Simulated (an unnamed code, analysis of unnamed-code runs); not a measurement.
## Migration in LaScO3 (Pnma): V_O hop (2.9 Å), charge 0

Aim: the barrier of one jump in LaScO3 (Pnma) at charge 0: V_O hop (2.9 Å). The model is a cell of 40 host atoms with 1 O taken out; O is the atom that moves.

Method: plane-wave PAW DFT, PBE; nudged elastic band between two relaxed defect structures, in the unnamed code.

Most raw output is cut from this account.

## (1) Starting point

The cell holds 39 atoms: 8 La, 8 Sc and 23 O. Cell: a = 9.939 Å, b = 8.156 Å, c = 10.018 Å, α = 65.4°, β = 48.2°, γ = 66.4°. It derives from LaScO3 (space group Pnma). Nearest the centre at fractional (0.316, 0.086, 0.032): O36 at 1.47 Å, Sc14 at 1.52 Å, La5 at 2.17 Å, La1 at 2.55 Å, O38 at 2.62 Å, O31 at 2.62 Å, O26 at 2.70 Å, Sc11 at 2.97 Å.

The cell's shortest repeat is 8.2 Å.

## (2) Relaxation of the start point, charge 0

The ends come first: from an unrelaxed start the top is counted from too high an energy, and the barrier comes out too low. Small random displacements break the symmetry of the ideal sites, so that the defect can distort if it gains by it.

q0.start/input.yaml reads:

```yaml
crystal:
  lattice:
    - [0.0, 8.14383348, 5.69789441]
    - [5.83496955, 0.0, 5.69789441]
    - [5.83496955, 8.14383348, 0.0]
  atoms:
    - { symbol: La, position: [0.15377151, 0.85806603, 0.09622849] }
    - { symbol: La, position: [0.65377151, 0.35806603, 0.59622849] }
    - { symbol: La, position: [0.35806603, 0.15377151, 0.39193397] }
    - { symbol: La, position: [0.85806603, 0.65377151, 0.89193397] }
    - { symbol: La, position: [0.14193397, 0.34622849, 0.10806603] }
    - { symbol: La, position: [0.64193397, 0.84622849, 0.60806603] }
    - { symbol: La, position: [0.34622849, 0.64193397, 0.40377151] }
    - { symbol: La, position: [0.84622849, 0.14193397, 0.90377151] }
[... 27 atom lines left out ...]
    - { symbol: O, position: [0.22317641, 0.98035258, 0.22297996] }
    - { symbol: O, position: [0.72317641, 0.48035258, 0.72297996] }
    - { symbol: O, position: [0.48035258, 0.22317641, 0.07349104] }
    - { symbol: O, position: [0.98035258, 0.72317641, 0.57349104] }
basis:
  ecutwfc: 420
  xc_grid: 2
hamiltonian:
  xc: pbe
kpoints:
  mp_grid: { grid: [1, 1, 1], shift: [0.25, 0.25, 0.25] }
scf:
  occupations: { method: fixed }
  max_iter: 80
output:
  forces: true
relax:
  f_tol: 0.015
  max_steps: 70
  random_displacement: { amplitude: 0.03, seed: 1194 }
```

On the command line:

```
$ dft run input.yaml --threads 4 --pin off --max-ram 7536MiB --backend cpu --events-out ev --progress --plain --runs-dir out
```

The job ended after 47 s (4 threads of Arm Neoverse V1, shared host; peak memory 0.99 GiB; 3 min of CPU time).

Step by step:

```csv
step,energy less that of the first step (eV),largest force component (eV/Å)
1,0.0000,0.7848
2,0.0249,1.4149
3,-0.2535,0.1294
4,-0.2662,0.1242
5,-0.2670,0.1579
6,-0.2711,0.0731
7,-0.2735,0.0230
8,-0.2734,0.0205
9,-0.2735,0.0231
10,-0.2734,0.0204
11,-0.2738,0.0113
```

Relaxation steps 2, 8, 10 were tried and not accepted.

The atoms that moved most (Å, from the sites as typed, ahead of the random displacement, the mean shift of all atoms taken out):

```csv
atom,dx,dy,dz,length
O34,0.033,0.099,0.025,0.107
O29,0.028,-0.089,0.024,0.097
O30,-0.020,0.089,0.024,0.095
La6,0.069,0.000,0.044,0.082
O33,-0.008,-0.073,0.020,0.076
O28,-0.005,0.069,-0.001,0.069
O35,-0.004,-0.068,-0.002,0.069
O36,0.018,-0.052,0.037,0.067
```

The relaxed structure:

```xyz
39
Lattice="0.0000 8.1438 5.6979 5.8350 0.0000 5.6979 5.8350 8.1438 0.0000" Properties=species:S:1:pos:R:3 pbc="T T T"
La    5.5762    2.0371    5.8231
La    5.5356   10.1772    5.7862
La    3.1849    6.0720    2.8931
La    9.0169   14.2818    8.5911
La    2.6582    2.0329    2.7330
La    8.5504   10.1799    8.5250
La    6.0814    6.1659    5.6192
La    6.0808   14.1965    5.6193
Sc    8.7434    8.1690    5.6888
Sc    2.9051    8.1166    5.6938
Sc    5.8335    8.1044    2.8158
Sc    5.8444    8.1586    8.5661
Sc    5.8443    4.0545    2.8697
Sc   -0.0018    4.1100    2.8196
Sc    2.9050    4.1011    0.0003
Sc    2.9067    4.0476    5.6899
O     8.9671   10.1817    5.1011
O     3.0977   10.1808    5.1819
O     5.6330    6.1105    2.2805
O     5.6235    6.1037    7.9748
O     6.0503   10.1782    9.1400
O     8.5152    6.1134    6.2624
O     2.6813    6.1042    6.2634
O     7.5516    7.7574    3.9859
O     1.7380    7.6877    4.0052
O     1.2015    0.4873    1.1918
O     6.9891    8.5713    6.8317
O     4.6384    4.5801    4.5395
O     4.6715   12.5655    4.5647
O     4.0795    3.7233    1.7155
O     9.9269   11.8067    7.3771
O     9.9273    8.5515    7.3748
O     4.0916    8.5096    7.4096
O     4.6768    7.8045    4.5651
O    10.4747   15.7812   10.2358
O     7.0344    3.5816    6.8966
O     6.9895   11.7815    6.8378
O     1.7112    4.4661    3.9956
O     7.5654   12.6746    9.7100
```

Neighbours of O36 at the end:

```csv
atom,distance (Å)
Sc14,2.086
Sc15,2.148
La1,2.380
La5,2.623
O30,2.930
O38,2.978
O31,2.983
O18,2.988
O22,3.001
La7,3.036
```

Numbers from this step:

* free energy: -80215.1776 eV
* largest move from the ideal geometry of this structure, a common shift of the far atoms taken out: 0.1147 Å

The relaxation gained 0.274 eV and ended with a largest force component of 0.011 eV/Å.

## (3) Relaxation of the end point, charge 0

The end point is relaxed in the same cell and settings, so that the two energies compare.

q0.end/input.yaml reads:

```yaml
crystal:
  lattice:
    - [0.0, 8.14383348, 5.69789441]
    - [5.83496955, 0.0, 5.69789441]
    - [5.83496955, 8.14383348, 0.0]
  atoms:
    - { symbol: La, position: [0.15377151, 0.85806603, 0.09622849] }
    - { symbol: La, position: [0.65377151, 0.35806603, 0.59622849] }
[... 2 atom lines left out ...]
    - { symbol: La, position: [0.14193397, 0.34622849, 0.10806603] }
[... 5 atom lines left out ...]
    - { symbol: Sc, position: [0.25, 0.25, 0.75] }
[... 2 atom lines left out ...]
    - { symbol: Sc, position: [0.5, 0.0, 0.0] }
    - { symbol: Sc, position: [0.0, 0.0, 0.5] }
[... 4 atom lines left out ...]
    - { symbol: O, position: [0.59194801, 0.80693376, 0.15805199] }
[... 5 atom lines left out ...]
    - { symbol: O, position: [0.02702004, 0.17650896, 0.02682359] }
[... 2 atom lines left out ...]
    - { symbol: O, position: [0.77682359, 0.01964742, 0.77702004] }
[... 1 atom line left out ...]
    - { symbol: O, position: [0.51964742, 0.77682359, 0.92650896] }
    - { symbol: O, position: [0.32349104, 0.97297996, 0.73035258] }
[... 3 atom lines left out ...]
    - { symbol: O, position: [0.408373, 1.192147, -0.158373] }
[... 1 atom line left out ...]
    - { symbol: O, position: [0.48035258, 0.22317641, 0.07349104] }
    - { symbol: O, position: [0.98035258, 0.72317641, 0.57349104] }
basis:
  ecutwfc: 420
  xc_grid: 2
hamiltonian:
  xc: pbe
kpoints:
  mp_grid: { grid: [1, 1, 1], shift: [0.25, 0.25, 0.25] }
scf:
  occupations: { method: fixed }
  max_iter: 80
output:
  forces: true
relax:
  f_tol: 0.015
  max_steps: 70
  random_displacement: { amplitude: 0.03, seed: 1194 }
```

Wall time 25 s (4 threads); peak memory 0.99 GiB; 96 s of CPU time.

Relaxation path:

```csv
step,energy less that of the first step (eV),largest force component (eV/Å)
1,0.0000,0.7526
2,0.2367,1.2652
3,-0.2025,0.2334
4,-0.2146,0.0817
5,-0.2196,0.0120
6,-0.2196,0.0119
```

Relaxation step 2 was tried and not accepted.

The atoms that moved most (Å, from the sites as typed, ahead of the random displacement, the mean shift of all atoms taken out):

```csv
atom,dx,dy,dz,length
La5,0.024,-0.033,0.017,0.044
O29,-0.017,-0.033,-0.019,0.042
Sc14,0.008,0.013,0.038,0.041
La3,-0.017,-0.032,-0.016,0.040
O18,-0.035,0.003,0.016,0.039
O34,0.016,0.033,0.010,0.038
Sc15,0.025,0.028,-0.006,0.038
O36,0.024,0.010,-0.025,0.037
```

Neighbours of O36 at the end:

```csv
atom,distance (Å)
Sc14,2.113
Sc11,2.127
La2,2.419
La5,2.526
O26,2.916
O38,2.955
O24,2.960
O31,3.030
O29,3.034
O34,3.045
O32,3.049
```

This step gave:

```
free energy                                                                                       : -80215.4952 eV
largest move from the ideal geometry of this structure, a common shift of the far atoms taken out : 0.04401 Å
```

The relaxation gained 0.220 eV and ended with a largest force component of 0.012 eV/Å. The end lies 0.318 eV below the start.

## (4) Nudged elastic band, charge 0

3 movable images are laid between the ends on a pair-potential path, which keeps atoms from colliding in the first guess. Each image feels the true force across the path and a spring force along it. The highest image is set to climb to the top of the path.

This step: plane-wave PAW DFT, PBE; nudged elastic band between two relaxed defect structures.

q0.neb/input.yaml reads:

```yaml
crystal:
  lattice:
    - [0.0, 8.14383348, 5.69789441]
    - [5.83496955, 0.0, 5.69789441]
    - [5.83496955, 8.14383348, 0.0]
  atoms:
    - { symbol: La, position: [0.15823046, 0.86374421, 0.0919072] }
    - { symbol: La, position: [0.65824237, 0.35725112, 0.59144023] }
    - { symbol: La, position: [0.35375123, 0.15399242, 0.39183822] }
    - { symbol: La, position: [0.8580724, 0.64969669, 0.89562792] }
    - { symbol: La, position: [0.13685925, 0.34279776, 0.11276254] }
    - { symbol: La, position: [0.64039811, 0.85576042, 0.60961008] }
    - { symbol: La, position: [0.35053391, 0.63564666, 0.40659388] }
    - { symbol: La, position: [0.84364685, 0.14255275, 0.89957798] }
    - { symbol: Sc, position: [0.25151741, 0.74688401, 0.75157133] }
    - { symbol: Sc, position: [0.74902667, 0.25025365, 0.24763043] }
    - { symbol: Sc, position: [0.24480163, 0.24937875, 0.7503612] }
    - { symbol: Sc, position: [0.75178263, 0.75159254, 0.25002518] }
    - { symbol: Sc, position: [-4.726e-05, 0.50369817, 0.49790858] }
    - { symbol: Sc, position: [0.49992397, -0.00506868, 0.00475255] }
    - { symbol: Sc, position: [0.00288938, -0.00283528, 0.50069079] }
    - { symbol: Sc, position: [0.49873236, 0.49986257, -0.00171465] }
    - { symbol: O, position: [0.30435538, 0.59091243, 0.94588051] }
    - { symbol: O, position: [0.81433948, 0.09509616, 0.43578489] }
    - { symbol: O, position: [0.09258782, 0.30764546, 0.65773513] }
    - { symbol: O, position: [0.59266939, 0.80694111, 0.15681556] }
    - { symbol: O, position: [0.90849697, 0.69559738, 0.34131223] }
    - { symbol: O, position: [0.19520287, 0.9038729, 0.55547178] }
    - { symbol: O, position: [0.69462943, 0.40461006, 0.0549153] }
    - { symbol: O, position: [0.17894858, 0.52059879, 0.77360203] }
    - { symbol: O, position: [0.67453515, 0.02839917, 0.26945446] }
    - { symbol: O, position: [0.03153672, 0.17762205, 0.0282954] }
    - { symbol: O, position: [0.52683283, 0.67215001, 0.52565093] }
    - { symbol: O, position: [0.28208973, 0.51461435, 0.28031022] }
    - { symbol: O, position: [0.77172807, 0.02938935, 0.77121401] }
    - { symbol: O, position: [0.02955689, 0.27151921, 0.42763476] }
    - { symbol: O, position: [0.52160047, 0.7730973, 0.92817361] }
    - { symbol: O, position: [0.3215124, 0.97279864, 0.72854774] }
    - { symbol: O, position: [0.82205627, 0.47835171, 0.222862] }
    - { symbol: O, position: [0.47900454, 0.32219405, 0.47932208] }
    - { symbol: O, position: [0.96953699, 0.82687947, 0.96827728] }
    - { symbol: O, position: [0.22230273, 0.98807009, 0.21748603] }
    - { symbol: O, position: [0.72443876, 0.47562065, 0.72224349] }
    - { symbol: O, position: [0.47818598, 0.22305248, 0.07021196] }
    - { symbol: O, position: [0.98196314, 0.72217333, 0.57438033] }
basis:
  ecutwfc: 420
  xc_grid: 2
hamiltonian:
  xc: pbe
kpoints:
  mp_grid: { grid: [1, 1, 1], shift: [0.25, 0.25, 0.25] }
scf:
  occupations: { method: fixed }
  max_iter: 80
output:
  forces: true
neb:
  images: 3
  f_tol: 0.03
  climbing: true
  initial_path: idpp
  max_iterations: 45
  order_check: false
  final_atoms:
    - { symbol: La, position: [0.15600583, 0.85730727, 0.09185849] }
    - { symbol: La, position: [0.65369034, 0.35781479, 0.59465003] }
[... 2 atom lines left out ...]
    - { symbol: La, position: [0.13981987, 0.35107372, 0.10592588] }
[... 5 atom lines left out ...]
    - { symbol: Sc, position: [0.25085925, 0.24823003, 0.74949055] }
[... 2 atom lines left out ...]
    - { symbol: Sc, position: [0.50394479, 0.00248562, -0.00248508] }
    - { symbol: Sc, position: [-0.00043087, -0.00085234, 0.50366542] }
[... 4 atom lines left out ...]
    - { symbol: O, position: [0.59157651, 0.80826914, 0.15767328] }
[... 5 atom lines left out ...]
    - { symbol: O, position: [0.028612, 0.17145089, 0.02779113] }
[... 2 atom lines left out ...]
    - { symbol: O, position: [0.77511494, 0.01787774, 0.77449941] }
[... 1 atom line left out ...]
    - { symbol: O, position: [0.5156854, 0.7772342, 0.92961223] }
    - { symbol: O, position: [0.32480389, 0.97150501, 0.7298972] }
[... 3 atom lines left out ...]
    - { symbol: O, position: [0.40520258, 1.19066832, -0.15414577] }
[... 1 atom line left out ...]
    - { symbol: O, position: [0.4851842, 0.22264182, 0.06925528] }
    - { symbol: O, position: [0.98377406, 0.72241723, 0.57052297] }
```

The job ended after 4 min (4 threads; peak memory 2.5 GiB).

Images along the path:

```csv
image,path (Å),energy (eV),"O36: x, y, z (Å)"
0,0.000,0.0000,"7.034, 3.582, 6.897"
1,0.831,0.5718,"6.998, 3.107, 7.216"
2,1.662,1.4907,"6.731, 2.528, 7.689"
3,2.635,0.2911,"6.313, 2.118, 8.402"
4,3.608,-0.3176,"6.048, 2.045, 9.093"
```

Read from the output:

| Property | Result |
| --- | --- |
| free energy | -80213.6869 eV |
| barrier forward | 1.491 eV |
| barrier backward | 1.808 eV |
| end less start | -0.3176 eV |
| hop length | 2.857 Å |

Track of the atom that was set to move:

```csv
image,x (Å),y (Å),z (Å),nearest neighbour,distance (Å)
0,7.034,3.582,6.897,Sc,2.086
1,6.998,3.107,7.216,Sc,2.012
2,6.731,2.528,7.689,Sc,1.948
3,6.313,2.118,8.402,Sc,2.032
4,6.048,2.045,9.093,Sc,2.113
```

The band met its tolerance of 0.03 eV/Å after 11 iterations, with image 2 on top (the start counts as 0). O36, which moves farthest between the ends, has 2 Sc at 2.09 to 2.15 Å and 1 La at 2.38 Å nearest at the start and 1 Sc at 1.95 Å at the top.

## (5) Single point at the top of the path, PBE

A single point at the top of the band gives the levels near the gap and the populations there.

This step: plane-wave PAW DFT, PBE; single point of a defect supercell on a structure of the PBE path.

q0.top.probe/input.yaml reads:

```yaml
crystal:
  lattice:
    - [0.0, 8.14383348, 5.69789441]
    - [5.83496955, 0.0, 5.69789441]
    - [5.83496955, 8.14383348, 0.0]
  atoms:
    - { symbol: La, position: [0.14322766, 0.86478038, 0.09254851] }
    - { symbol: La, position: [0.67439277, 0.35617407, 0.58343477] }
[... 2 atom lines left out ...]
    - { symbol: La, position: [0.13479467, 0.38243191, 0.11729523] }
[... 5 atom lines left out ...]
    - { symbol: Sc, position: [0.24279086, 0.24691043, 0.76132049] }
[... 2 atom lines left out ...]
    - { symbol: Sc, position: [0.49810849, 0.00531263, -0.00417127] }
    - { symbol: Sc, position: [-0.0009533, -0.00524714, 0.51390379] }
[... 4 atom lines left out ...]
    - { symbol: O, position: [0.59892001, 0.80591847, 0.15205783] }
[... 5 atom lines left out ...]
    - { symbol: O, position: [-0.00255792, 0.16411958, 0.01018155] }
[... 2 atom lines left out ...]
    - { symbol: O, position: [0.78076456, 0.0294769, 0.76450896] }
[... 1 atom line left out ...]
    - { symbol: O, position: [0.53526153, 0.77563955, 0.91956022] }
    - { symbol: O, position: [0.32624063, 0.97341325, 0.72631978] }
[... 3 atom lines left out ...]
    - { symbol: O, position: [0.25315748, 1.09633852, 0.05727987] }
[... 1 atom line left out ...]
    - { symbol: O, position: [0.47884861, 0.22682842, 0.07007777] }
    - { symbol: O, position: [0.99042642, 0.72227978, 0.56869188] }
basis:
  ecutwfc: 420
  xc_grid: 2
hamiltonian:
  xc: pbe
kpoints:
  mp_grid: { grid: [1, 1, 1], shift: [0.25, 0.25, 0.25] }
scf:
  occupations: { method: fixed }
  max_iter: 80
output:
  forces: true
  eigenvalues: true
  eigenstates: { localisation: true }
  populations: true
  write_density: true
  write_potential: true
  volumetric_format: npy
  elf: true
checkpoint:
  write: "../q0.top.probe.run"
  compress: false
  write_wavefunctions: false
  write_every: 100000
```

It took 12 s on 4 threads; peak memory 1 GiB.

This step gave:

- free energy: -80213.6869 eV

From eigenstates.tsv, first k-point; energies on the run's zero. The participation number counts the atoms that a state is spread over, of 39; bands count from 0.

```csv
spin,band,energy (eV),occupation,participation,largest share on,share
both,151,9.320,2.00,21.5,O20,0.08
both,152,9.336,2.00,16.6,O26,0.17
both,153,9.384,2.00,21.1,O21,0.08
both,154,9.475,2.00,18.1,O26,0.11
both,155,9.505,2.00,15.5,O26,0.16
both,156,12.883,2.00,11.8,Sc14,0.18
both,157,13.456,0.00,17.6,Sc11,0.12
both,158,13.717,0.00,19.4,Sc9,0.11
both,159,13.824,0.00,19.2,Sc11,0.14
both,160,13.910,0.00,21.4,Sc9,0.09
both,161,13.973,0.00,20.7,Sc12,0.09
```

Under PBE at one point at (¼, ¼, ¼), the highest filled state is spread over 12 of 39 atoms, and the lowest empty one, 0.57 eV above it, is spread over 18 of 39 atoms.

Valence electrons by atom (Löwdin), nearest atoms first, with the excess over far atoms of the same element, which can also hold differences between inequivalent host sites (the log counts sites from 0):

```csv
atom,distance from the centre (Å),electrons,excess
O36,0.47,6.549,-0.114
Sc14,1.49,10.043,0.199
La5,2.45,10.168,0.090
O38,2.60,6.681,0.018
La1,2.60,10.133,0.055
O31,2.67,6.666,0.003
Sc11,2.92,9.884,0.039
O26,3.11,6.629,-0.033
```

Valence density in the ab plane at fractional z = 0.032, through the centre, with atoms of La and Sc and O within 0.45 Å of it. It is the smooth field of the valence electrons, not physical close to the nuclei.

Values in e/Å³, 12 rows by 16 columns, each cell a mean:
```
0.2 0.8 1.4 1.1 0.4 0.2 0.5 3.2 3.3 0.5 0.2 0.1 0.1 0.2 0.3 0.2
0.3 0.6 1.5 1.6 0.8 0.1 0.2 0.3 0.4 0.3 0.4 0.3 0.1 0.3 1.4 1.3
0.6 0.2 0.7 1.1 0.6 0.2 0.3 0.5 0.3 0.1 0.3 0.4 0.2 0.2 1.4 2.5
0.3 0.1 0.2 0.4 0.3 0.1 0.2 0.4 0.3 0.1 0.1 0.4 0.5 0.2 0.2 0.5
0.1 0.1 0.2 0.6 0.8 0.3 0.4 0.9 0.3 0.1 0.1 0.4 0.8 0.5 0.1 0.1
0.1 0.3 0.5 0.5 0.7 0.4 1.1 5.0 3.1 0.4 0.6 0.6 0.4 0.3 0.2 0.1
0.1 0.5 1.3 1.2 0.5 0.2 0.3 2.9 3.6 0.8 2.2 3.9 1.0 0.1 0.1 0.1
0.1 0.3 1.1 1.5 0.8 0.2 0.2 0.6 0.6 0.2 0.8 2.7 1.2 0.2 0.1 0.1
0.2 0.1 0.3 0.6 0.4 0.1 0.4 2.5 2.5 0.4 0.1 0.3 0.3 0.2 0.3 0.6
2.4 0.3 0.2 1.0 1.1 0.3 0.2 1.7 3.5 0.8 0.2 0.4 0.5 0.2 0.8 4.1
3.2 0.6 0.2 2.2 5.1 1.6 0.5 1.0 0.7 0.3 0.2 0.5 0.8 0.5 0.4 2.6
0.5 0.4 0.4 0.7 2.2 1.4 1.5 5.1 2.6 0.2 0.1 0.1 0.4 0.3 0.1 0.2
```
Columns run along a (9.9 Å), rows up along b (8.2 Å). Atoms in or near the plane, at fractional coordinates: La at (0.14, 0.86), Sc at (0.50, 0.01), Sc at (0.50, 0.51), O at (0.68, 0.41), O at (0.00, 0.16), O at (0.97, 0.82), O at (0.25, 0.10), O at (0.48, 0.23).

ELF in the ab plane at fractional z = 0.032, through the centre, with atoms of La and Sc and O within 0.45 Å of it. It is the smooth field of the valence electrons, not physical close to the nuclei.

Values, 12 rows by 16 columns, each cell a mean:
```
0.11 0.62 0.78 0.71 0.34 0.25 0.18 0.60 0.64 0.21 0.24 0.13 0.06 0.18 0.33 0.22
0.30 0.58 0.71 0.70 0.70 0.12 0.23 0.26 0.18 0.19 0.60 0.49 0.12 0.45 0.79 0.74
0.62 0.19 0.55 0.71 0.61 0.14 0.48 0.71 0.43 0.14 0.38 0.38 0.15 0.26 0.76 0.80
0.52 0.11 0.14 0.32 0.26 0.09 0.22 0.54 0.56 0.16 0.08 0.31 0.43 0.21 0.30 0.60
0.09 0.05 0.20 0.65 0.71 0.32 0.17 0.34 0.18 0.08 0.09 0.37 0.74 0.57 0.11 0.08
0.05 0.35 0.47 0.37 0.60 0.42 0.40 0.63 0.58 0.24 0.61 0.45 0.34 0.37 0.12 0.07
0.06 0.57 0.83 0.72 0.35 0.15 0.15 0.58 0.67 0.33 0.75 0.72 0.60 0.13 0.05 0.06
0.04 0.33 0.78 0.83 0.72 0.13 0.30 0.41 0.31 0.12 0.56 0.75 0.75 0.25 0.07 0.09
0.40 0.08 0.24 0.43 0.37 0.10 0.52 0.79 0.75 0.44 0.12 0.29 0.30 0.12 0.43 0.63
0.73 0.32 0.26 0.64 0.59 0.28 0.25 0.70 0.75 0.68 0.16 0.45 0.47 0.20 0.64 0.71
0.75 0.49 0.23 0.75 0.64 0.66 0.20 0.37 0.44 0.46 0.14 0.59 0.81 0.48 0.35 0.73
0.44 0.30 0.31 0.43 0.73 0.68 0.43 0.60 0.54 0.11 0.04 0.20 0.51 0.36 0.09 0.31
```
Columns run along a (9.9 Å), rows up along b (8.2 Å). Atoms in or near the plane, at fractional coordinates: La at (0.14, 0.86), Sc at (0.50, 0.01), Sc at (0.50, 0.51), O at (0.68, 0.41), O at (0.00, 0.16), O at (0.97, 0.82), O at (0.25, 0.10), O at (0.48, 0.23).

Electrostatic potential energy in the ab plane at fractional z = 0.032, through the centre, with atoms of La and Sc and O within 0.45 Å of it. With pseudopotentials it is smooth inside the atoms' cores, unlike the true potential.

Ten even steps from '0' (-34 eV) to '9' (14 eV), each cell a mean:
```
9863126899862003799999999999
9851001589986324799999999999
9862000379998777899999999779
9984100268999999999999998435
8997532478999999999999999634
9999876789999999999888899977
9999999999999999999876789999
9999999999988899999865578999
9999999889865578999875568999
9988889889851026899987668999
9876567899850003798788888999
9874124799873002684248999999
9873001589986424684015999999
9985100379999877898325999999
9987522478999889999878999999
9999866789996237999999999999
8999988899997103899888899965
2799997789998523898766789830
0599983148988877998754578840
2599983005865679999864468984
8898896215741137999876668999
9876678878840004799988788999
```
Columns run along a (9.9 Å; values clipped at the 3rd and 97th percentile), rows up along b (8.2 Å). Atoms in or near the plane, at fractional coordinates: La at (0.14, 0.86), Sc at (0.50, 0.01), Sc at (0.50, 0.51), O at (0.68, 0.41), O at (0.00, 0.16), O at (0.97, 0.82), O at (0.25, 0.10), O at (0.48, 0.23).

The distance between the highest filled and the lowest empty level goes from 1.05 eV at the start to 0.57 eV at the top.

(Continued in part 2 of 2.)

[Logs are printed without paths, hosts, clocks, repeated set-up lines and the standing remarks that a program may print on its own settings, such as how far it seeks lower states.]

[Hosts, paths, dates, database ids (printed as entryN), source tags and the programs' standing remarks are cut or masked in the printed files.]
